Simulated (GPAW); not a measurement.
**Se K-edge XANES of MnSe (F-43m)**

What does one-electron theory with a core hole give for the Se K edge of MnSe (F-43m)?

Program: GPAW 26.7.0. Level of theory: X-ray absorption from dipole matrix elements to empty bands, plane-wave PAW LDA. Results are calculated unless marked as measured.

The database entry behind the starting cell is an old determination (1938), so it need not match the best structure at ambient conditions.

## Step 1: The starting structure

It takes space group F-43m (No. 216, cubic). Conventional cell: a = 5.820 Å, b = 5.820 Å, c = 5.820 Å, α = 90.00°, β = 90.00°, γ = 90.00°. Se has 4 Mn at 2.52 Å nearest. Mn has 4 Se at 2.52 Å nearest. Farther neighbours and most contacts between anions are not listed.

Structure file:

```cif
data_structure
_symmetry_space_group_name_H-M 'P 1'
_symmetry_Int_Tables_number 1
_cell_length_a 4.1154
_cell_length_b 4.1154
_cell_length_c 4.1154
_cell_angle_alpha 60.000
_cell_angle_beta 60.000
_cell_angle_gamma 60.000
_cell_volume 49.28
loop_
_atom_site_label
_atom_site_type_symbol
_atom_site_fract_x
_atom_site_fract_y
_atom_site_fract_z
_atom_site_occupancy
Se1 Se 0.75000 0.75000 0.75000 1
Mn2 Mn 0.00000 0.00000 0.00000 1
```

## Step 2: Ground state of the crystal

The ground state comes first: it tells whether the system has a gap, which decides how the excited electron is treated.

Input file scf.py:

```python
import numpy as np
from ase import Atoms
from ase.parallel import parprint, paropen
from gpaw import GPAW, PW, FermiDirac, Mixer, MixerDif, setup_paths
from gpaw.test import gen
setup_paths.insert(0, '.')
gen('Se', name='nch1s', xcname='LDA', corehole=(1, 0, 0), write_xml=True)
from gpaw.mpi import world
world.barrier()

atoms = Atoms('SeMn',
    cell=[[0, 2.91, 2.91],
     [2.91, 0, 2.91],
     [2.91, 2.91, 0]],
    scaled_positions=[[0.75, 0.75, 0.75],
     [0, 0, 0]],
    magmoms=[0.0, 4.0],
    pbc=True)
atoms.calc = calc = GPAW(legacy_gpaw=True, mode=PW(430), xc='LDA', setups={0: 'nch1s'},
    kpts={'size': (7, 7, 7), 'gamma': True}, occupations=FermiDirac(0.05),
    charge=0, mixer=MixerDif(0.05, 8, 50), maxiter=150,
    convergence={'density': 0.0001}, txt='scf.txt')
energy = atoms.get_potential_energy() + calc.get_reference_energy()
ef = calc.get_fermi_level()
out = dict(energy=energy, fermi=ef, forces=atoms.get_forces().tolist(), magmoms=atoms.get_magnetic_moments().tolist())
parprint(f'all-electron energy {energy:.4f} eV, Fermi level {ef:.4f} eV')
ev = np.array([[calc.get_eigenvalues(k, s) for k in range(len(calc.get_ibz_k_points()))] for s in range(calc.get_number_of_spins())])
out['homo'], out['lumo'], out['counts'] = ev[ev < ef].max(), ev[ev > ef].min(), sorted(set((ev < ef).sum((0, 2)).tolist()))
out['filled'] = (ev[:, 0] < ef).sum(1).tolist()
import json
with paropen('out.json', 'w') as f:
    json.dump(out, f)
```

Started as:

```bash
$ OMP_NUM_THREADS=1 mpirun -n 4 gpaw python scf.py
```

Numbers of over 12 decimals in the logs are rounded to 6 here.

The log of the run:

```text
Input parameters:
  convergence: {density: 0.0001}
  kpts: {gamma: True,
         size: (7, 7, 7)}
  maxiter: 150
  mixer: {backend: pulay,
          beta: 0.05,
          method: difference,
          nmaxold: 8,
          weight: 50}
  mode: {ecut: 430.0,
         name: pw}
  occupations: {fixmagmom: False,
                name: fermi-dirac,
                width: 0.05}
  setups: {0: nch1s}

Initialize ...

[... PAW data sets ...]

Reference energy: -97472.645609  # eV

Spin-polarized calculation.
Initial magnetic moment: 4.000000

[... convergence settings ...]
Symmetries present (total): 24
  [... symmetry matrices ...]

343 k-points: 7 x 7 x 7 Monkhorst-Pack grid
20 k-points in the irreducible part of the Brillouin zone
       k-points in crystal coordinates                weights
   0:     0.00000000    0.00000000    0.00000000          1/343
   1:     0.14285714    0.14285714    0.00000000          6/343
   2:     0.14285714    0.14285714    0.14285714          8/343
   3:     0.28571429    0.14285714    0.14285714         12/343
   4:     0.28571429    0.28571429    0.00000000          6/343
   5:     0.28571429    0.28571429    0.14285714         24/343
   6:     0.28571429    0.28571429    0.28571429          8/343
   7:     0.42857143   -0.28571429   -0.28571429         12/343
   8:     0.42857143    0.28571429   -0.42857143         48/343
   9:     0.42857143    0.28571429   -0.28571429         24/343
          ...
  19:     0.42857143    0.42857143    0.42857143          8/343

Wave functions: Plane wave expansion
  Cutoff energy: 430.000 eV
  Number of coefficients (min, max): 965, 1006
  Pulay-stress correction: 0.000000 eV/Ang^3 (de/decut=0.000000)
  Using FFTW library
  Wavefunction extrapolation:
    Improved wavefunction reuse through dual PAW basis

Occupation numbers: Fermi-Dirac:
  width: 0.0500  # eV

Eigensolver
   Davidson(niter=2)

Densities:
  Coarse grid: 20*20*20 grid
  Fine grid: 40*40*40 grid
  Total Charge: 0.000000

Density mixing:
  Method: difference
  Backend: pulay
  Linear mixing parameter: 0.05
  old densities: 8
  Width of damping distribution: 1.1
  Damping of long wavelength oscillations: 50

[... Hamiltonian set-up ...]
Number of atoms: 2
Number of atomic orbitals: 17
Number of bands in calculation: 17
Number of valence electrons: 21
Bands to converge: occupied

... initialized

Initializing position-dependent things.

Density initialized from atomic densities
Creating initial wave functions:
  17 bands from LCAO basis set

                     Se

       Mn

Atomic positions and initial magnetic moments

Positions:
   0 Se     4.365000    4.365000    4.365000    ( 0.0000,  0.0000,  0.0000)
   1 Mn     0.000000    0.000000    0.000000    ( 0.0000,  0.0000,  4.0000)

Unit cell:
           periodic     x           y           z      points  spacing
  1. axis:    yes    0.000000    2.910000    2.910000    20     0.1680
  2. axis:    yes    2.910000    0.000000    2.910000    20     0.1680
  3. axis:    yes    2.910000    2.910000    0.000000    20     0.1680

  Lengths:   4.115361   4.115361   4.115361
  Angles:   60.000000  60.000000  60.000000

Effective grid spacing dv^(1/3) = 0.1833

iter:   1   -14.845939                   +4.0037
iter:   2   -14.883456   -0.79  -1.39    +4.3935
iter:   3   -14.809523   -1.55  -1.39    +4.8428
iter:   4   -14.797954   -2.04  -1.50    +4.8100
iter:   5   -14.809640   -3.25  -1.81    +4.8335
iter:   6   -14.793398   -2.10  -1.77    +4.7413
iter:   7   -14.795689   -3.23  -1.87    +4.7271
iter:   8   -14.789010c  -2.22  -1.86    +4.7240
iter:   9   -14.769987   -2.68  -2.22    +4.7289
iter:  10   -14.768991   -4.64  -2.89    +4.7431
iter:  11   -14.769119c  -5.17  -3.21    +4.7536
iter:  12   -14.769092c  -4.59  -3.37    +4.7530
iter:  13   -14.769137c  -5.69  -3.48    +4.7548
iter:  14   -14.769083c  -5.31  -3.31    +4.7759
iter:  15   -14.769059c  -6.19  -3.67    +4.7609
iter:  16   -14.769053c  -7.12  -4.21c   +4.7582
iter:  17   -14.769053c  -8.10c -4.16c   +4.7583

Converged after 17 iterations.

Dipole moment: (3.452214, 3.452214, 3.452214) |e|*Ang

Total magnetic moment: (0.000000, 0.000000, 4.758308)
Local magnetic moments:
   0 Se ( 0.000000,  0.000000,  0.052042)
   1 Mn ( 0.000000,  0.000000,  4.096198)

Energy contributions relative to reference atoms: (reference = -97472.645609)

Kinetic:        +16.688458
Potential:      -14.691422
External:        +0.000000
XC:             -16.838604
Entropy (-ST):   -0.011337
Local:           +0.078182
SIC:             +0.000000
--------------------------
Free energy:    -14.774722
Extrapolated:   -14.769053

Spin contamination: 0.000000 electrons
Showing only first 2 kpts
                      Up                     Down
 Kpt  Band  Eigenvalues  Occupancy  Eigenvalues  Occupancy
  0     8      1.45918    1.00000      5.04705    0.00000
  0     9      1.45918    1.00000      5.04705    0.00000
  0    10      4.97390    0.00001      5.84555    0.00000
  0    11      4.97390    0.00001      7.39877    0.00000

  1     8      1.39779    1.00000      4.88094    0.00005
  1     9      1.49080    1.00000      5.10745    0.00000
  1    10      3.87048    0.99997      6.34320    0.00000
  1    11      4.41637    0.37325      6.90977    0.00000

Fermi level: 4.39045

No gap
No difference between direct/indirect transitions

Forces in eV/Ang:
  0 Se    0.00000   -0.00000   -0.00000
  1 Mn    0.00000    0.00000    0.00000
Scalar-relativistic atomic LDA calculation for Se (Selenium, Z=34)
Core hole in 1s state (1s occupation: 2.0)
600 radial gridpoints.
|------------------------------------------------|
|------------------------------------------------|
[... the atom generator's iteration count ...]

Energy contributions:
-------------------------
Kinetic:    +2473.673807
XC:           -84.568572
Potential:  -4815.191637
-------------------------
Total:      -2426.086403

state      eigenvalue         ekin         rmax
-----------------------------------------------
1s^2.0 :  -458.454063   585.610500        0.029
2s^2.0 :   -58.944272   113.958427        0.165
2p^6.0 :   -51.926385   111.024402        0.132
3s^2.0 :    -7.811225    26.858720        0.503
3p^6.0 :    -5.612216    24.321149        0.500
3d^10.0:    -1.962010    19.216000        0.451
4s^2.0 :    -0.642093     3.714776        1.502
4p^4.0 :    -0.244602     2.288913        1.798
-----------------------------------------------
(units: Bohr and Hartree)

Generating PAW setup
Kinetic energy of the core from tauc = 2487.595922257786
Cutoffs:
rc(s)=1.600
rc(p)=1.900
rc(d)=1.600
rc(vbar)=1.440
rc(comp)=1.600
rc(nct)=1.900

Kinetic energy of the core states: 2457.088603
Charge: 0.0
Core electrons: 28.0
Valence electrons: 6.0
Pseudo-core charge: 1.089569
Shape function alpha=3.906
Pseudo-electron charge 7.390631
state    eigenvalue         norm
--------------------------------
4s(2) :    -0.642093     1.095786
*s    :     0.357907
4p(4) :    -0.244602     1.027373
*p    :     0.755398
*d    :     0.000000
--------------------------------

Diagonalizing with gridspacing h=0.050

state   all-electron     PAW
-------------------------------
4s:      -0.642093    -0.642657
4p:      -0.244602    -0.244988
*d:                    0.040490
*f:                    0.073581
-------------------------------
all-electron energy -97487.4147 eV, Fermi level 4.3905 eV
```

Run time: 11 s. Hardware: 4 MPI ranks of Intel Xeon Platinum 8375C at 2.90GHz (Ice Lake), shared host; peak memory 0.2 GiB; 42 s of CPU time.

The mesh shows no gap, so the system is treated as a metal and the core electron is put at the Fermi level (neutral cell).

Site moments (μB): 0.05, 4.10.

## Step 3: Spectrum without a core hole, 

This cheap baseline ignores the attraction of the hole: it shows the absorber's empty states as they are in the ground state. The data set with a hole of occupation 0 only carries the core orbital.

Input file xas.py:

```python
import numpy as np
from ase import Atoms
from ase.parallel import parprint, paropen
from gpaw import GPAW, PW, FermiDirac, Mixer, MixerDif, setup_paths
from gpaw.test import gen
setup_paths.insert(0, '.')
gen('Se', name='nch1s', xcname='LDA', corehole=(1, 0, 0), write_xml=True)
from gpaw.mpi import world
world.barrier()

atoms = Atoms('SeMn',
    cell=[[0, 2.91, 2.91],
     [2.91, 0, 2.91],
     [2.91, 2.91, 0]],
    scaled_positions=[[0.75, 0.75, 0.75],
     [0, 0, 0]],
    magmoms=[0.0, 4.0],
    pbc=True)
atoms.calc = calc = GPAW(legacy_gpaw=True, mode=PW(430), xc='LDA', setups={0: 'nch1s'},
    kpts={'size': (10, 10, 10), 'gamma': True}, occupations=FermiDirac(0.1),
    charge=0, mixer=MixerDif(0.05, 8, 50), maxiter=150,
    convergence={'density': 0.0001}, txt='scf.txt')
energy = atoms.get_potential_energy() + calc.get_reference_energy()
ef = calc.get_fermi_level()
out = dict(energy=energy, fermi=ef, forces=atoms.get_forces().tolist(), magmoms=atoms.get_magnetic_moments().tolist())
parprint(f'all-electron energy {energy:.4f} eV, Fermi level {ef:.4f} eV')
ev = np.array([[calc.get_eigenvalues(k, s) for k in range(len(calc.get_ibz_k_points()))] for s in range(calc.get_number_of_spins())])
out['homo'], out['lumo'], out['counts'] = ev[ev < ef].max(), ev[ev > ef].min(), sorted(set((ev < ef).sum((0, 2)).tolist()))
out['filled'] = (ev[:, 0] < ef).sum(1).tolist()

from ase.units import Ha
from gpaw.xas import dipole_matrix_elements
nb = int(calc.get_number_of_electrons() / 2) + 38
top = nb
nscf = calc.fixed_density(kpts={'size': (5, 5, 5), 'gamma': True},
    convergence={'eigenstates': 1.0}, txt='nscf.txt')
nscf.diagonalize_full_hamiltonian(nbands=nb)
cell = atoms.cell.array
ops = [cell.T @ U.T @ np.linalg.inv(cell.T) for U in nscf.wfs.kd.symmetry.op_scc]
E = np.arange(-25, 34, 0.1)
fwhm = np.interp(E, [4, 25], [2.33, 3.5])
Y, X, zero, highest = 0, 0, 1e9, 1e9
for spin in range(nscf.get_number_of_spins()):
    wfs = nscf.wfs
    A = dipole_matrix_elements(wfs.setups[0])
    eps = np.zeros((wfs.kd.nibzkpts, nb))
    d = np.zeros((3, A.shape[1], wfs.kd.nibzkpts, nb), complex)
    for kpt in wfs.kpt_u:
        if kpt.s == spin and 0 in kpt.P_ani:
            eps[kpt.k] = kpt.eps_n * Ha
            d[:, :, kpt.k] = (kpt.weight * wfs.nspins / 2) ** 0.5 * np.inner(A, kpt.P_ani[0])
    world.sum(eps)
    world.sum(d)
    T = np.einsum('amkn,bmkn->abkn', d, d.conj()).real
    T = sum(np.einsum('ai,ijkn,bj->abkn', R, T, R) for R in ops) / len(ops)
    empty = eps > ef
    zero, highest = min(zero, eps[empty].min()), min(highest, eps[:, top - 1].min())
    lines = [(eps, T, empty)] if spin == 0 else lines + [(eps, T, empty)]
for eps, T, empty in lines:
    f = np.einsum('aakn->akn', T).reshape(3, -1)
    x = eps.ravel() - zero
    w = np.interp(x, E, fwhm) / 2.35482
    g = np.exp(-0.5 * ((E[:, None] - x) / w) ** 2) / (w * (2 * np.pi) ** 0.5)
    Y = Y + (f * empty.ravel()) @ g.T
    X = X + (f * ~empty.ravel()) @ g.T
out.update(E=E.round(2).tolist(), xas=Y.tolist(), xes=X.tolist(), zero=zero, valid=highest - zero, nk=len(eps), nb=nb)
for i in range(0, len(E), 10):
    parprint(f'{E[i]:7.2f}', *(f'{v:10.3e}' for v in Y[:, i]))
import json
with paropen('out.json', 'w') as f:
    json.dump(out, f)
```

Started as:

```bash
$ OMP_NUM_THREADS=1 mpirun -n 4 gpaw python xas.py
```

The log of the run:

```text
Input parameters:
  convergence: {density: 0.0001}
  kpts: {gamma: True,
         size: (10, 10, 10)}
  maxiter: 150
  mixer: {backend: pulay,
          beta: 0.05,
          method: difference,
          nmaxold: 8,
          weight: 50}
  mode: {ecut: 430.0,
         name: pw}
  occupations: {fixmagmom: False,
                name: fermi-dirac,
                width: 0.1}
  setups: {0: nch1s}

Initialize ...

[...]
SIC:             +0.000000
--------------------------
Free energy:    -14.950943
Extrapolated:   -14.930222

Spin contamination: 0.000000 electrons
Showing only first 2 kpts
                      Up                     Down
 Kpt  Band  Eigenvalues  Occupancy  Eigenvalues  Occupancy
[...]
1    10      3.51580    0.99981      6.41602    0.00000
  1    11      4.02054    0.97193      6.57161    0.00000

Fermi level: 4.37500

No gap
No difference between direct/indirect transitions
[key lines of the parts left out:]
Converged after 4 iterations.
Dipole moment: (3.455260, 3.455260, 3.455260) |e|*Ang
```

Elapsed: 27 s, on 4 MPI ranks; peak memory 0.21 GiB.

The run ended with an error.

The program stopped, so this step gives no result.

## Step 4: Reference energy of the supercell

The photon energy needs a difference of total energies, so the cell and mesh of the coming hole run are first run without a hole.

Changes to scf.py since step 2:

```diff
@@ -10,12 +10,22 @@
 
-atoms = Atoms('SeMn',
-    cell=[[0, 2.91, 2.91],
-     [2.91, 0, 2.91],
-     [2.91, 2.91, 0]],
-    scaled_positions=[[0.75, 0.75, 0.75],
-     [0, 0, 0]],
-    magmoms=[0.0, 4.0],
+atoms = Atoms('Se6Mn6',
+    cell=[[2.91, 5.82, 2.91],
+     [5.82, -2.91, -2.91],
+     [-2.91, 5.82, -2.91]],
+    scaled_positions=[[0.125, 0, 0.625],
+     [0.625, 0.33333333, 0.79166667],
+     [0.125, 0.66666667, 0.95833333],
+     [0.125, 0.33333333, 0.29166667],
+     [0.625, 0.66666667, 0.45833333],
+     [0.625, 0, 0.125],
+     [0, 0, 0],
+     [0.5, 0.33333333, 0.16666667],
+     [0, 0.66666667, 0.33333333],
+     [0, 0.33333333, 0.66666667],
+     [0.5, 0.66666667, 0.83333333],
+     [0.5, 0, 0.5]],
+    magmoms=[0.0, 0.0, 0.0, 0.0, 0.0, 0.0, 4.0, 4.0, 4.0, 4.0, 4.0, 4.0],
     pbc=True)
 atoms.calc = calc = GPAW(legacy_gpaw=True, mode=PW(430), xc='LDA', setups={0: 'nch1s'},
-    kpts={'size': (7, 7, 7), 'gamma': True}, occupations=FermiDirac(0.05),
+    kpts={'size': (3, 3, 3), 'gamma': True}, occupations=FermiDirac(0.1),
     charge=0, mixer=MixerDif(0.05, 8, 50), maxiter=150,
```

Started as:

```bash
$ OMP_NUM_THREADS=1 mpirun -n 4 gpaw python scf.py
```

The log of the run:

```text
Input parameters:
  convergence: {density: 0.0001}
  kpts: {gamma: True,
         size: (3, 3, 3)}
  maxiter: 150
  mixer: {backend: pulay,
          beta: 0.05,
          method: difference,
          nmaxold: 8,
          weight: 50}
  mode: {ecut: 430.0,
         name: pw}
  occupations: {fixmagmom: False,
                name: fermi-dirac,
                width: 0.1}
  setups: {0: nch1s}

Initialize ...

[...]
4s(2) :    -0.642093     1.095786
*s    :     0.357907
4p(4) :    -0.244602     1.027373
*p    :     0.755398
*d    :     0.000000
--------------------------------

Diagonalizing with gridspacing h=0.050

state   all-electron     PAW
-------------------------------
4s:      -0.642093    -0.642657
4p:      -0.244602    -0.244988
*d:                    0.040490
*f:                    0.073581
-------------------------------
all-electron energy -584924.4599 eV, Fermi level 4.3681 eV
[key lines of the parts left out:]
Converged after 29 iterations.
Dipole moment: (-8.529543, -3.651755, -8.529543) |e|*Ang
Free energy:    -88.714116
Fermi level: 4.36806
```

Wall time 4.2 min (4 MPI ranks); peak memory 0.36 GiB; 17 min of CPU time.

Reference energy: -584924.460 eV with the cores included.

(Part 1 of 2 ends here.)

[Banner, clock and machine lines of the logs are left out without a mark of their own.]

[Logs are printed without paths, hosts, clocks, repeated set-up lines and the standing remarks that a program may print on its own settings, such as how far it seeks lower states.]

[Hosts, paths, dates, database ids (printed as entryN), source tags and the programs' standing remarks are cut or masked in the printed files.]

[Lists of maxima count a maximum above −3 eV only where it reaches 4 % of the highest in the window and stands out from its surroundings by 2 % of it (1.5 % where it reaches 55 %); shoulders and weaker maxima are passed over, and of the rest the first, up to two pre-edge ones and the few strongest are named.]
